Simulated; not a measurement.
## The antisite C_Si in SiC (F-43m) at charge 0

Aim: the structure, spin and electronic states of C_Si in SiC (F-43m) with charge 0. The model is a cell of 54 host atoms with 1 Si taken out and 1 C put in.

Calculated with an electronic-structure code; plane-wave PAW DFT, r2SCAN; relaxation and single points of a defect supercell.

### 1. Starting point

The cell holds 54 atoms: 26 Si and 28 C. Cell: a = 9.242 Å, b = 9.242 Å, c = 9.242 Å, α = 60.0°, β = 60.0°, γ = 60.0°. It derives from SiC (space group F-43m). Nearest the centre at fractional (0.333, 0.667, 0.667): C35 at 0.00 Å, C18 at 1.89 Å, C30 at 1.89 Å, C36 at 1.89 Å, C34 at 1.89 Å, Si53 at 3.08 Å, Si51 at 3.08 Å, Si47 at 3.08 Å.

Screening for the image-charge correction: ε∞ = 7.01, ε0 = 10.34, computed on the host (DFPT, PBEsol, on the LDA cell), and a cell off the functional's own equilibrium shifts the ionic part.

The cell's shortest repeat is 9.2 Å.

### 2. Relaxing the atoms, r2SCAN

Random displacements of about 0.05 Å break the site symmetry at the start, so that the relaxation can reach a distorted minimum if there is one. Forces are taken on a 2×2×2 shifted mesh.

File q0.relax/input.yaml:

```yaml
crystal:
  lattice:
    - [0.0, 6.53484224, 6.53484224]
    - [6.53484224, 0.0, 6.53484224]
    - [6.53484224, 6.53484224, 0.0]
  atoms:
    - { symbol: Si, position: [0.0, 0.0, 0.0] }
    - { symbol: C, position: [0.08333333, 0.08333333, 0.08333333] }
    - { symbol: Si, position: [0.0, 0.0, 0.33333333] }
    - { symbol: C, position: [0.08333333, 0.08333333, 0.41666667] }
    - { symbol: Si, position: [0.0, 0.0, 0.66666667] }
    - { symbol: C, position: [0.08333333, 0.08333333, 0.75] }
    - { symbol: Si, position: [0.0, 0.33333333, 0.0] }
    - { symbol: C, position: [0.08333333, 0.41666667, 0.08333333] }
    - { symbol: Si, position: [0.0, 0.33333333, 0.33333333] }
    - { symbol: C, position: [0.08333333, 0.41666667, 0.41666667] }
    - { symbol: Si, position: [0.0, 0.33333333, 0.66666667] }
    - { symbol: C, position: [0.08333333, 0.41666667, 0.75] }
    - { symbol: Si, position: [0.0, 0.66666667, 0.0] }
    - { symbol: C, position: [0.08333333, 0.75, 0.08333333] }
    - { symbol: Si, position: [0.0, 0.66666667, 0.33333333] }
    - { symbol: C, position: [0.08333333, 0.75, 0.41666667] }
    - { symbol: Si, position: [0.0, 0.66666667, 0.66666667] }
    - { symbol: C, position: [0.08333333, 0.75, 0.75] }
    - { symbol: Si, position: [0.33333333, 0.0, 0.0] }
    - { symbol: C, position: [0.41666667, 0.08333333, 0.08333333] }
    - { symbol: Si, position: [0.33333333, 0.0, 0.33333333] }
    - { symbol: C, position: [0.41666667, 0.08333333, 0.41666667] }
    - { symbol: Si, position: [0.33333333, 0.0, 0.66666667] }
    - { symbol: C, position: [0.41666667, 0.08333333, 0.75] }
    - { symbol: Si, position: [0.33333333, 0.33333333, 0.0] }
    - { symbol: C, position: [0.41666667, 0.41666667, 0.08333333] }
    - { symbol: Si, position: [0.33333333, 0.33333333, 0.33333333] }
    - { symbol: C, position: [0.41666667, 0.41666667, 0.41666667] }
    - { symbol: Si, position: [0.33333333, 0.33333333, 0.66666667] }
    - { symbol: C, position: [0.41666667, 0.41666667, 0.75] }
    - { symbol: Si, position: [0.33333333, 0.66666667, 0.0] }
    - { symbol: C, position: [0.41666667, 0.75, 0.08333333] }
    - { symbol: Si, position: [0.33333333, 0.66666667, 0.33333333] }
    - { symbol: C, position: [0.41666667, 0.75, 0.41666667] }
    - { symbol: C, position: [0.33333333, 0.66666667, 0.66666667] }
    - { symbol: C, position: [0.41666667, 0.75, 0.75] }
    - { symbol: Si, position: [0.66666667, 0.0, 0.0] }
    - { symbol: C, position: [0.75, 0.08333333, 0.08333333] }
    - { symbol: Si, position: [0.66666667, 0.0, 0.33333333] }
    - { symbol: C, position: [0.75, 0.08333333, 0.41666667] }
    - { symbol: Si, position: [0.66666667, 0.0, 0.66666667] }
    - { symbol: C, position: [0.75, 0.08333333, 0.75] }
    - { symbol: Si, position: [0.66666667, 0.33333333, 0.0] }
    - { symbol: C, position: [0.75, 0.41666667, 0.08333333] }
    - { symbol: Si, position: [0.66666667, 0.33333333, 0.33333333] }
    - { symbol: C, position: [0.75, 0.41666667, 0.41666667] }
    - { symbol: Si, position: [0.66666667, 0.33333333, 0.66666667] }
    - { symbol: C, position: [0.75, 0.41666667, 0.75] }
    - { symbol: Si, position: [0.66666667, 0.66666667, 0.0] }
    - { symbol: C, position: [0.75, 0.75, 0.08333333] }
    - { symbol: Si, position: [0.66666667, 0.66666667, 0.33333333] }
    - { symbol: C, position: [0.75, 0.75, 0.41666667] }
    - { symbol: Si, position: [0.66666667, 0.66666667, 0.66666667] }
    - { symbol: C, position: [0.75, 0.75, 0.75] }
  host:
    repeats: [3, 3, 3]
    atoms:
      - { symbol: Si, position: [0.0, 0.0, 0.0] }
      - { symbol: C, position: [0.25, 0.25, 0.25] }
basis:
  ecutwfc: 500
  xc_grid: 2
hamiltonian:
  xc: r2scan
kpoints:
  mp_grid: { grid: [2, 2, 2], shift: [0.5, 0.5, 0.5] }
scf:
  occupations: { method: fixed }
  max_iter: 60
output:
  forces: true
  charged_corrections:
    epsilon: 7.01
    static_epsilon: 10.34
    defect_position: [0.333333, 0.666667, 0.666667]
relax:
  f_tol: 0.02
  max_steps: 80
  random_displacement: { amplitude: 0.05, seed: 1926 }
checkpoint:
  write: "../q0.relax.run"
  compress: false
  write_wavefunctions: true
  write_every: 100000
```

Command:

```sh
$ dft run input.yaml --threads 4 --pin off --max-ram 7536MiB --backend cpu --events-out ev --progress --plain --runs-dir out
```

Numbers of over 12 decimals in the logs are rounded to 6 here.

The program printed:

```text
[... repeated set-up lines and file paths are left out, and long positions are rounded to six places ...]
Engine: dft, aarch64-unknown-linux-gnu
Pseudopotentials: kind: paw
Pseudopotential: Si, paw, valence charge 4, recommended cutoff 500 eV (meta_gga), Si.paw
Pseudopotential: C, paw, valence charge 4, recommended cutoff 500 eV (meta_gga), C.paw
Functional definition: r2SCAN
  parameter k0 = 0.174
  parameter k1 = 0.065
  parameter a1 = 4.9479
  exchange = r2scan_x(k0 = k0, k1 = k1, a1 = a1)
  correlation = r2scan_c
Crystal: 54 atoms, lattice volume = 558.130 Å³
Basis set: ecut = 500 eV, 14163 PW (Γ), exchange–correlation on 144×144×144 points (8 copies of the dense FFT grid, shifted against one another)
Bands: 162, of which v1, the nominal top of the filled ones, is band 108 counted from 1 (107 counted from 0)
Symmetry: 1 space group operations
k-points: 4 of 8 (time reversal used)
Non-local potential: Si, projectors of the file, l = 0: 2, l = 1: 2, l = 2: 2
Non-local potential: C, projectors of the file, l = 0: 2, l = 1: 2, l = 2: 1
PAW form: soft (Blöchl's): semilocal exchange-correlation on the pseudo side does not see the compensation charge
PAW frozen core: Si, regenerated for the run's functional (the file was generated under x = pbe(κ = 0.804, μ = 0.219515), c = pbe(β = 0.066725))
PAW frozen core: C, regenerated for the run's functional (the file was generated under x = pbe(κ = 0.804, μ = 0.219515), c = pbe(β = 0.066725))
PAW one-centre angular grid: Si, 302 points (default); XC on 160 Gauss nodes
PAW one-centre angular grid: C, 302 points (default); XC on 239 of its mesh's 2573 points in the sphere
Initial density: superposition of atomic densities (neutral atoms: chi_scale 0, normalization atom), corrected by the library's trained network
Initial wavefunctions: pseudopotential atomic-orbital guess
Functional: x = r2scan, c = r2scan; τ floored in thin density (d = 2e-4 eV/Å³)
SCF iter   1: F=—  HF=-23670.518588 eV  |F-HF|=—  |Δ(HF+E_count)|=         —  Δρ=6.41e-3  dr2=1.96e-1  dr2_τ=5.11e0  ethr=1.77e-3  ⟨swp⟩=5.0  Hψ=2318  notcnv=0  defer=208
preconditioner: auto → Resta (q_TF=auto, 2.329 Å⁻¹)  ε∞=4.3  [insulator: Δε(μ)=2.182 eV  Ē_g=12.717 eV  n_scr=112 (ndim 8)  ℏωp=23.1 eV  f_vac=0.000  ε∞_Penn≈4.3]
SCF iter   2: F=—  HF=-23671.671151 eV  |F-HF|=—  |Δ(HF+E_count)|=    1.15e0  Δρ=4.71e-3  dr2=8.57e-2  dr2_τ=1.64e-3  ethr=9.09e-5  ⟨swp⟩=3.0  Hψ=1126  notcnv=0  defer=208
SCF iter   3: F=—  HF=-23671.661546 eV  |F-HF|=—  |Δ(HF+E_count)|=   9.61e-3  Δρ=1.02e-3  dr2=6.95e-3  dr2_τ=1.19e-3  ethr=3.97e-5  ⟨swp⟩=2.0  Hψ=871  notcnv=0  defer=208
SCF iter   4: F=—  HF=-23671.660699 eV  |F-HF|=—  |Δ(HF+E_count)|=   8.47e-4  Δρ=2.61e-4  dr2=3.19e-4  dr2_τ=6.09e-5  ethr=3.22e-6  ⟨swp⟩=2.0  Hψ=816  notcnv=0  defer=208
SCF iter   5: F=—  HF=-23671.660752 eV  |F-HF|=—  |Δ(HF+E_count)|=   5.32e-5  Δρ=1.03e-4  dr2=6.02e-5  dr2_τ=9.78e-6  ethr=1.48e-7  ⟨swp⟩=2.0  Hψ=880  notcnv=0  defer=208
SCF iter   6: F=-23671.660754 eV  HF=-23671.660752 eV  |F-HF|=2.19e-6  |Δ(HF+E_count)|=   5.22e-7  Δρ=3.09e-5  dr2=4.68e-6  dr2_τ=3.73e-7  ethr=4.63e-9  ⟨swp⟩=3.0  Hψ=1979  notcnv=0
SCF 1 converged in 6 iterations: F = -23671.660754 eV  dr2 = 4.68e-6
  greatest PAW one-centre occupation: 0.665 electrons in one spin orbital (limit 2), on the C atom at site 23 (counted from 0), in its partial waves of l = 0
relax step   1: F+E_penalty+E_count = -23671.66075388 eV  Δ(F+E_penalty+E_count) = +0.000e0 eV  max|allowed force component| = 2.814e0 eV/Å  Δτ_max = 0.0000 Å  (6 SCF iters, dr2 threshold 1.00e-5 eV, accepted)
[... the SCF cycles and remarks between the steps are left out from here to the last step ...]
relax step   2: F+E_penalty+E_count = -23673.75544230 eV  Δ(F+E_penalty+E_count) = -2.095e0 eV  max|allowed force component| = 1.480e0 eV/Å  Δτ_max = 0.1359 Å  (6 SCF iters, dr2 threshold 1.00e-4 eV, accepted)
relax step   3: F+E_penalty+E_count = -23674.50464550 eV  Δ(F+E_penalty+E_count) = -7.492e-1 eV  max|allowed force component| = 1.167e-1 eV/Å  Δτ_max = 0.0948 Å  (6 SCF iters, dr2 threshold 1.00e-4 eV, accepted)
relax step   4: F+E_penalty+E_count = -23674.50979996 eV  Δ(F+E_penalty+E_count) = -5.154e-3 eV  max|allowed force component| = 5.370e-3 eV/Å  Δτ_max = 0.0117 Å  (5 SCF iters, dr2 threshold 8.51e-7 eV, accepted)
iter 1 solved again at ethr=2.03e-10 eV; its pass at ethr=3.10e-3 eV (dr2=4.38e-7 eV) is discarded
SCF iter   1: F=—  HF=-23674.509800 eV  |F-HF|=—  |Δ(HF+E_count)|=         —  Δρ=8.60e-6  dr2=4.37e-7  dr2_τ=8.02e-8  ethr=2.03e-10  ⟨swp⟩=1.0  Hψ=1528  notcnv=0  defer=191
SCF iter   2: F=-23674.509800 eV  HF=-23674.509800 eV  |F-HF|=2.92e-8  |Δ(HF+E_count)|=   2.33e-8  Δρ=3.64e-6  dr2=6.39e-8  dr2_τ=7.41e-9  ethr=4.63e-11  ⟨swp⟩=3.0  Hψ=2110  notcnv=0
SCF 5 converged in 2 iterations: F = -23674.509800 eV  dr2 = 6.39e-8
relax step   5: F+E_penalty+E_count = -23674.50980014 eV  Δ(F+E_penalty+E_count) = -1.790e-7 eV  max|allowed force component| = 5.319e-3 eV/Å  Δτ_max = 0.0000 Å  (2 SCF iters, accepted)
NSCF: frozen V_eff on 4 k-points
the band table was solved once a step of the walk had ended and its energy, with any forces and stress, was formed, with the checks that follow a solve (3625 applications of the Hamiltonian). They found nothing against the state; [...]
iter 1 solved again at ethr=2.95e-11 eV; its pass at ethr=3.10e-3 eV (dr2=6.37e-8 eV) is discarded
SCF iter   1: F=—  HF=-23674.509800 eV  |F-HF|=—  |Δ(HF+E_count)|=         —  Δρ=3.64e-6  dr2=6.37e-8  dr2_τ=7.44e-9  ethr=2.95e-11  ⟨swp⟩=1.0  Hψ=1812  notcnv=0
SCF iter   2: F=-23674.509800 eV  HF=-23674.509800 eV  |F-HF|=1.43e-8  |Δ(HF+E_count)|=   2.43e-8  Δρ=2.33e-6  dr2=2.54e-8  dr2_τ=5.16e-10  ethr=2.95e-11  ⟨swp⟩=3.0  Hψ=1423  notcnv=0
SCF 6 converged in 2 iterations: F = -23674.509800 eV  dr2 = 2.54e-8
NSCF: frozen V_eff on 4 k-points
the band table was solved once a step of the walk had ended and its energy, with any forces and stress, was formed, with the checks that follow a solve (2354 applications of the Hamiltonian). They found nothing against the state; [...]
SCF converged after 2 iterations
Free energy (F): -23674.509800 eV
Harris-Foulkes:  -23674.509800 eV  (|F-HF|=1.43e-8)
Internal energy: -23674.509800 eV  (E = F + TS)
E sigma→0 (E₀):  -23674.509800 eV
Fermi energy:    9.183194 eV
--- Per-component energies (eV) ---
  E_band       = 653.986510
  E_kinetic    = 3687.796012
  E_local      = -2892.201814  (includes V_loc(G=0)·N_el)
  E_nonlocal   = 1357.459350
  E_hartree    = 899.762353
  E_xc         = -2720.669977
  E_vxc        = -3202.374214  (∫ρ·V_xc dr)
  E_paw        = -16326.307014  (= ΣΔE_a)
  E_vpaw       = -247.500351  (= ΣTr[D̂ρ^β])
  E_aug_tail   = 0.000219  (compensation charges beyond the density's cutoff)
  E_vtau       = 151.282036  (kinetic-family band-sum trace: ∫τ·v_τ [+ j·A + Jᵃ·Aᵃ] dr)
  E_ewald      = -7677.668008
  E_core_change = -2.680922  (= ΣΔE_core)
  E_smearing   = -0.000000  (= −TS)
  E_closure    = 0.000000  (closes the sum)
  Σ components = -23674.509800   (vs F -23674.509800, Δ=0.00e0)
--- Forces (eV/Å), atoms counted from 1 ---
  atom   1  Si    -0.00135350    -0.00009259     0.00000537
  atom   2  C      0.00051045    -0.00091908    -0.00063815
  [... 14 atoms left out ...]
  atom  17  Si     0.00321764    -0.00150990    -0.00236919
  atom  18  C     -0.00266989     0.00184259     0.00160906
  [... 2 atoms left out ...]
  atom  21  Si    -0.00231415    -0.00124747     0.00120725
  [... 7 atoms left out ...]
  atom  29  Si    -0.00231049     0.00192578    -0.00245178
  atom  30  C      0.00210202    -0.00094894     0.00403570
  [... 2 atoms left out ...]
  atom  33  Si    -0.00112937    -0.00141507     0.00241863
  atom  34  C      0.00143510     0.00420041    -0.00220084
  atom  35  C      0.00202517    -0.00117732    -0.00020094
  atom  36  C     -0.00468644    -0.00147192    -0.00228836
  [... 14 atoms left out ...]
  atom  51  Si    -0.00108602    -0.00216110     0.00161439
  [... 3 atoms left out ...]
  max |Σ_I F_I| component: 2.13e-3 eV/Å
--- Band table (eV) ---
  k-point 0: bands = ["-6.9196", "-5.9452", "-5.4146", "-4.9845", [... 154 left out ...] "17.6894", "17.7389", "18.0729", "18.0730"]
  k-point 1: bands = ["-6.6248", "-6.1781", "-5.7982", "-5.4865", [... 154 left out ...] "17.7321", "17.8292", "17.8424", "17.9010"]
  [... further k-points left out ...]
--- Relaxed structure (5 steps of the walk, 5 accepted, 0 SCFs on fresh bases) ---
  F+E_penalty+E_count = -23674.50980014 eV   max|allowed force component| = 5.319e-3 eV/Å
  atoms:
    - { symbol: Si, position: [-0.000164, -0.000538, 0.000779] }
    - { symbol: C, position: [0.083224, 0.082775, 0.084089] }
    [... 14 atoms left out ...]
    - { symbol: Si, position: [0.004685, 0.665017, 0.666325] }
    - { symbol: C, position: [0.107723, 0.741283, 0.742605] }
    [... 2 atoms left out ...]
    - { symbol: Si, position: [0.332119, -0.003219, 0.338889] }
    [... 7 atoms left out ...]
    - { symbol: Si, position: [0.332132, 0.337569, 0.666326] }
    - { symbol: C, position: [0.408398, 0.440597, 0.742603] }
    [... 2 atoms left out ...]
    - { symbol: Si, position: [0.332131, 0.665020, 0.338866] }
    - { symbol: C, position: [0.408397, 0.741299, 0.441900] }
    - { symbol: C, position: [0.333212, 0.666079, 0.667397] }
    - { symbol: C, position: [0.408371, 0.741273, 0.742587] }
    [... 14 atoms left out ...]
    - { symbol: Si, position: [0.663889, 0.665007, 0.338890] }
    [... 3 atoms left out ...]
```

Wall time 2.1 min (4 threads of Arm Neoverse V1, shared host); peak memory 2.7 GiB; 8.5 min of CPU time.

Relaxation path:

```
step  energy less that of the first step (eV)  largest force component (eV/Å)
   1                                   0.0000                          2.8142
   2                                  -2.0947                          1.4803
   3                                  -2.8439                          0.1167
   4                                  -2.8490                          0.0054
   5                                  -2.8490                          0.0053
```

The atoms that moved most (Å, from the sites as typed, ahead of the random displacement, the mean shift of all atoms taken out):

```
atom      dx      dy      dz  length
 C18  -0.106   0.107   0.107   0.185
 C36  -0.107  -0.107  -0.107   0.185
 C30   0.107  -0.106   0.107   0.185
 C34   0.107   0.107  -0.106   0.185
Si23  -0.025  -0.014  -0.025   0.038
Si53  -0.014  -0.025  -0.025   0.038
Si31  -0.025  -0.025  -0.014   0.038
 Si5  -0.025   0.024   0.014   0.037
```

The largest force component ends at 0.0053 eV/Å, within the tolerance of 0.02 eV/Å. The energy fell by 2.85 eV, counted from the randomly displaced start.

Neighbours of C35 at the end:

```
atom  distance (Å)
 C30         1.701
 C18         1.701
 C34         1.702
 C36         1.702
Si29         3.046
Si47         3.046
Si53         3.046
Si51         3.046
Si17         3.046
 Si5         3.046
Si25         3.046
Si23         3.046
Si33         3.046
Si13         3.046
Si31         3.046
Si21         3.046
```

Among the atoms that came to bonding distance: C18–C35 1.70 Å (from 1.89); C30–C35 1.70 Å (from 1.89); C34–C35 1.70 Å (from 1.89).

(Continued in part 2 of 2.)

[Logs are printed without paths, hosts, clocks, repeated set-up lines and the standing remarks that a program may print on its own settings, such as how far it seeks lower states.]

[Hosts, paths, dates, database ids (printed as entryN), source tags and the programs' standing remarks are cut or masked in the printed files.]

[A defect's name tells the site on which it was built; relaxed atoms can leave that site.]

[For some hosts the program warned that the k-mesh of the response run may be too coarse for force constants and the static dielectric constant; such warnings are not shown here.]
